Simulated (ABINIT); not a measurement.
# A GW chain in ABINIT: WS2 (Tungstenite), part 3 of 3

Aim: the G0W0 gap of WS2 (Tungstenite) on LDA, step by step.

ABINIT 10.8.3; LDA and many-body steps on it, plane waves. Known limits of the many-body steps: not at the basis limit; no spin-orbit coupling.

So far. Step 4 (Empty states on the mesh, 4×4×4 mesh, 47 bands): On this mesh the gap is 1.296 eV. The earlier step found 1.096 eV, so this mesh misses an edge. Step 5 (Screening, 4×4×4 mesh, 43 bands, screening to 87.1 eV): Local fields lower ε∞ by 12 %.

## 6. Self-energy, 4×4×4 mesh, 43 bands, screening to 87.1 eV

The self-energy is evaluated for the states that the input lists, and the levels follow from it, in one-shot runs by the linearised quasiparticle equation.

This step: G0W0 on LDA, plane waves, norm-conserving pseudopotentials.

File run.abi:

```
acell 3*1.0 Angstrom
rprim 
  1.579000000014 0.911636075086 6.163333333296
  -1.579000000014 0.911636075086 6.163333333296
  0.000000000000 -1.823272150090 6.163333333308
ntypat 2
znucl 74 16
natom 3
typat 1 2 2
xred 
  0.000000000000 0.000000000000 0.000000000000
  0.249700000000 0.249700000000 0.249700000000
  0.419000000000 0.419000000000 0.419000000000
pp_dirpath "pseudos"
pseudos "W.upf, S.upf"
ecut 29
ngkpt 4 4 4
nshiftk 1
shiftk 0 0 0
kptopt 1
chksymbreak 0
istwfk *1
occopt 1
irdwfk 1
optdriver 4
nband 43
gwcalctyp 0
ecutsigx 29
symsigma 1
nkptgw 3
kptgw 
  0.5000000000 0.5000000000 0.5000000000
  0.2500000000 0.0000000000 0.0000000000
  0.0000000000 0.0000000000 0.0000000000
bdgw 
  11 15
  12 15
  12 15
ecuteps 3.2
irdscr 1
ppmodel 1
indata_prefix "in"
outdata_prefix "out"
tmpdata_prefix "tmp"
```

Command:

```
$ OMP_NUM_THREADS=1 mpirun -n 4 abinit run.abi > log
```

Numbers of over 12 decimals in the logs are rounded to 6 here.

Output:

```text
.Version 10.8.3 of ABINIT. v10.8.2 released Aug 2026.

 Symmetries : space group R3 m (#160); Bravais hR (rhombohedral)
[... echo of the input left out ...]
== DATASET  1 ==================================================================
-   mpi_nproc: 4, omp_nthreads: 1 (-1 if OMP is not activated)

--- !DatasetInfo
iteration_state: {dtset: 1, }
dimensions: {natom: 3, nkpt: 13, mband: 43, nsppol: 1, nspinor: 1, nspden: 1, mpw: 2699, }
cutoff_energies: {ecut:  29.0, pawecutdg:  -1.0, }
electrons: {nelect:   2.60000000E+01, charge:   0.00000000E+00, occopt:   1.00000000E+00, tsmear:   1.00000000E-02, }

 SIGMA: Calculation of the GW corrections

 Based on a program developped by R.W. Godby, V. Olevano, G. Onida, and L. Reining.
 Incorporated in ABINIT by V. Olevano, G.-M. Rignanese, and M. Torrent.
.Using double precision arithmetic ; gwpc =  8

[... cell and pseudopotentials left out ...]
--------------------------------------------------------------------------------

 ==== K-mesh for the wavefunctions ====
 Number of points in the irreducible wedge :    13
[... list of points left out ...]
 Together with  6 symmetry operations and time-reversal symmetry
 yields    64 points in the full Brillouin Zone.

 ==== Q-mesh for screening function ====
 Number of points in the irreducible wedge :    13
[... list of points left out ...]
 Together with  6 symmetry operations and time-reversal symmetry
 yields    64 points in the full Brillouin Zone.

 vcoul_init : cutoff-mode = AUXILIARY_FUNCTION
 q-points for optical limit:   1
     1)      0.000010    0.000020    0.000030
 setmesh: FFT mesh size selected  =    60x   60x   60
          total number of points  =       216000

 Number of electrons calculated from density =   26.0000; Expected =   26.0000
 average of density, n =  0.072378
 r_s =    1.4886
 omega_plasma =   25.9513 [eV]

 === KS Band Gaps ===
  >>>> For spin  1
   Minimum direct gap =   2.2809 [eV], located at k-point      :   0.5000  0.5000  0.5000
   Fundamental gap    =   1.2960 [eV], Top of valence bands at :   0.5000  0.5000  0.5000
                                       Bottom of conduction at :   0.2500  0.0000  0.0000
 SIGMA fundamental parameters:
 PLASMON POLE MODEL  1
 number of plane-waves for SigmaX                 2699
 number of plane-waves for SigmaC and W             99
 number of plane-waves for wavefunctions          2699
 number of bands                                    43
 number of independent spin polarizations            1
 number of spinorial components                      1
 number of k-points in IBZ                          13
 number of q-points in IBZ                          13
 number of symmetry operations                       6
 number of k-points in BZ                           64
 number of q-points in BZ                           64
 number of frequencies for dSigma/dE                 9
 frequency step for dSigma/dE [eV]                0.25
 number of omega for Sigma on real axis              0
 max omega for Sigma on real axis  [eV]           0.00
 zcut for avoiding poles [eV]                     0.10

 EPSILON^-1 parameters (SCR file):
 dimension of the eps^-1 matrix on file             99
 dimension of the eps^-1 matrix used                99
 number of plane-waves for wavefunctions          2699
 number of bands                                    43
 number of q-points in IBZ                          13
 number of frequencies                               2
 number of real frequencies                          1
 number of imag frequencies                          1

 matrix elements of self-energy operator (all in [eV])

 Perturbative Calculation

--- !SelfEnergy_ee
iteration_state: {dtset: 1, }
kpoint     : [   0.500,    0.500,    0.500, ]
spin       : 1
KS_gap     :    2.281
QP_gap     :    2.850
Delta_QP_KS:    0.569
data: !SigmaeeData |
     Band     E0 <VxcDFT>   SigX SigC(E0)      Z dSigC/dE  Sig(E)    E-E0       E
       11   7.055 -15.514 -17.620   2.496   0.789  -0.267 -15.206   0.308   7.363
       12   7.055 -15.514 -17.620   2.496   0.789  -0.267 -15.206   0.308   7.363
       13   9.318 -15.611 -16.370   1.422   0.792  -0.263 -15.086   0.525   9.843
       14  11.599 -15.140 -10.508  -3.251   0.792  -0.262 -14.046   1.094  12.693
       15  11.599 -15.140 -10.508  -3.251   0.792  -0.262 -14.046   1.094  12.693

--- !SelfEnergy_ee
iteration_state: {dtset: 1, }
kpoint     : [   0.250,    0.000,    0.000, ]
spin       : 1
KS_gap     :    2.911
QP_gap     :    3.619
Delta_QP_KS:    0.708
data: !SigmaeeData |
     Band     E0 <VxcDFT>   SigX SigC(E0)      Z dSigC/dE  Sig(E)    E-E0       E
       12   7.406 -13.781 -16.480   2.640   0.787  -0.270 -13.828  -0.047   7.359
       13   7.703 -14.735 -16.447   2.159   0.790  -0.266 -14.381   0.353   8.056
       14  10.614 -14.540 -10.195  -3.018   0.799  -0.251 -13.478   1.061  11.676
       15  11.311 -15.701 -11.082  -3.142   0.791  -0.264 -14.533   1.168  12.479

--- !SelfEnergy_ee
iteration_state: {dtset: 1, }
kpoint     : [   0.000,    0.000,    0.000, ]
spin       : 1
KS_gap     :    3.409
QP_gap     :    4.160
Delta_QP_KS:    0.751
data: !SigmaeeData |
     Band     E0 <VxcDFT>   SigX SigC(E0)      Z dSigC/dE  Sig(E)    E-E0       E
       12   7.773 -13.759 -16.448   2.585   0.789  -0.268 -13.841  -0.082   7.691
       13   8.075 -14.403 -15.808   1.855   0.793  -0.260 -14.046   0.357   8.432
       14  11.483 -15.059 -10.435  -3.229   0.794  -0.259 -13.952   1.108  12.591
       15  11.483 -15.059 -10.435  -3.229   0.794  -0.259 -13.952   1.108  12.591

== END DATASET(S) ==============================================================
================================================================================

 -outvars: echo values of variables after computation  --------
           etotal      0.0000000000E+00
            nband          43
             nkpt          13
          spgroup         160
 [... the other variables as echoed above ...]

 Calculation completed.
```

The job ended after 11 s (4 MPI ranks of Arm Neoverse V1, shared host; peak memory 1.3 GiB; 42 s of CPU time).

This step gave:

```yaml
g0w0_gap_on_the_points_computed: 1.833 eV
starting_gap_on_the_mesh: 1.296 eV
k_of_the_valence_top: 0.5, 0.5, 0.5
k_of_the_conduction_bottom: 0.25, 0, 0
z_at_the_valence_top: 0.792
z_at_the_conduction_bottom: 0.799
least_direct_g0w0_gap_on_the_computed_points: 2.850 eV
```

The gap on the mesh goes from 1.30 eV to 1.83 eV, a correction of +0.54 eV. The start differs from the 1.10 eV found before because the two sample other k points.

Limits: finite bands, cutoff and mesh; no spin-orbit coupling. v1 is the top filled band, c1 the lowest empty one. Levels before and after the correction, in eV, zero at the valence-band top of each column:

```csv
,conduction bottom,valence top
Kohn-Sham,1.30,0.00
G0W0,1.83,0.00
```

```csv
,level,energy (eV)
Kohn-Sham,(0.5 0.5 0.5) v3-v2,-2.264
Kohn-Sham,(0.5 0.5 0.5) v1,0.000
Kohn-Sham,(0.5 0.5 0.5) c1-c2,2.281
Kohn-Sham,(0.25 0 0) v2,-1.913
Kohn-Sham,(0.25 0 0) v1,-1.616
Kohn-Sham,(0.25 0 0) c1,1.296
Kohn-Sham,(0.25 0 0) c2,1.993
G0W0,(0.5 0.5 0.5) v3-v2,-2.480
G0W0,(0.5 0.5 0.5) v1,0.000
G0W0,(0.5 0.5 0.5) c1-c2,2.850
G0W0,(0.25 0 0) v2,-2.484
G0W0,(0.25 0 0) v1,-1.787
G0W0,(0.25 0 0) c1,1.833
G0W0,(0.25 0 0) c2,2.636
```

## 7. Where the time went

Times are wall times on 4 MPI ranks of Arm Neoverse V1, shared host, good to a factor of about two.

```csv
step,time,share,memory (GiB)
ground state,85 s,42 %,0.48
bands along the symmetry lines,32 s,16 %,0.35
empty states on the mesh,26 s,13 %,0.33
screening,50 s,25 %,1.5
self-energy,11 s,5 %,1.3
```

## 8. Summary of results

| Quantity | Value |
| --- | --- |
| LDA gap | 0.94 eV, indirect |
| G0W0 gap on the mesh | 1.83 eV |
| G0W0 gap over the zone (rigid shift) | 1.48 eV |
| GW settings | 4×4×4 mesh, 43 bands, screening to 87.1 eV, Godby-Needs plasmon pole |
| known limits | not at the basis limit; no spin-orbit coupling |

What this shows: G0W0 moves the gap on the mesh from 1.30 eV to 1.83 eV (+0.54 eV), with Z of 0.79 and 0.80 at the edges. The mesh misses the band edges by 0.35 eV in all; a rigid shift gives 1.48 eV for the zone. Local fields lower the RPA ε∞ on this mesh from 11.97 to 10.51. Only 3 of the mesh's irreducible points were corrected, so a valley elsewhere could overtake. The dearest step here is «ground state». Bands and cutoff are finite, so the gap is not at the basis limit. The miss can reach some tenths of an eV and take either sign; the mesh is an error of its own. In the G0W0 run levels were corrected at 3 k points alone, so a gap called «on the mesh» is the least over those, and an edge elsewhere would be missed. A denser mesh or path gives a starting gap of 0.94 eV: the GW mesh misses a band edge, so its gaps are not the fundamental one. The many-body steps are scalar-relativistic: spin-orbit coupling is not in them.

[Paths, hosts, dates, memory and timing lines, banners, echoed tables and standing remarks are left out of the program output.]

[Logs are printed without paths, hosts, clocks, repeated set-up lines and the standing remarks that a program may print on its own settings, such as how far it seeks lower states.]

[Runs of the session that timed out or met a known fault of the program may be left out.]

[Hosts, paths, dates, database ids (printed as entryN), source tags and the programs' standing remarks are cut or masked in the printed files.]

[G0W0 gaps are taken among the corrected bands and points alone; a level outside them can change the order at an edge.]

[Where the unnamed code stands beside ABINIT at settings called matched, ABINIT's density can come from a denser mesh and the files from another edition; pairs whose starting gaps differed by over 0.03 eV were left out, so agreement reads better than it is.]
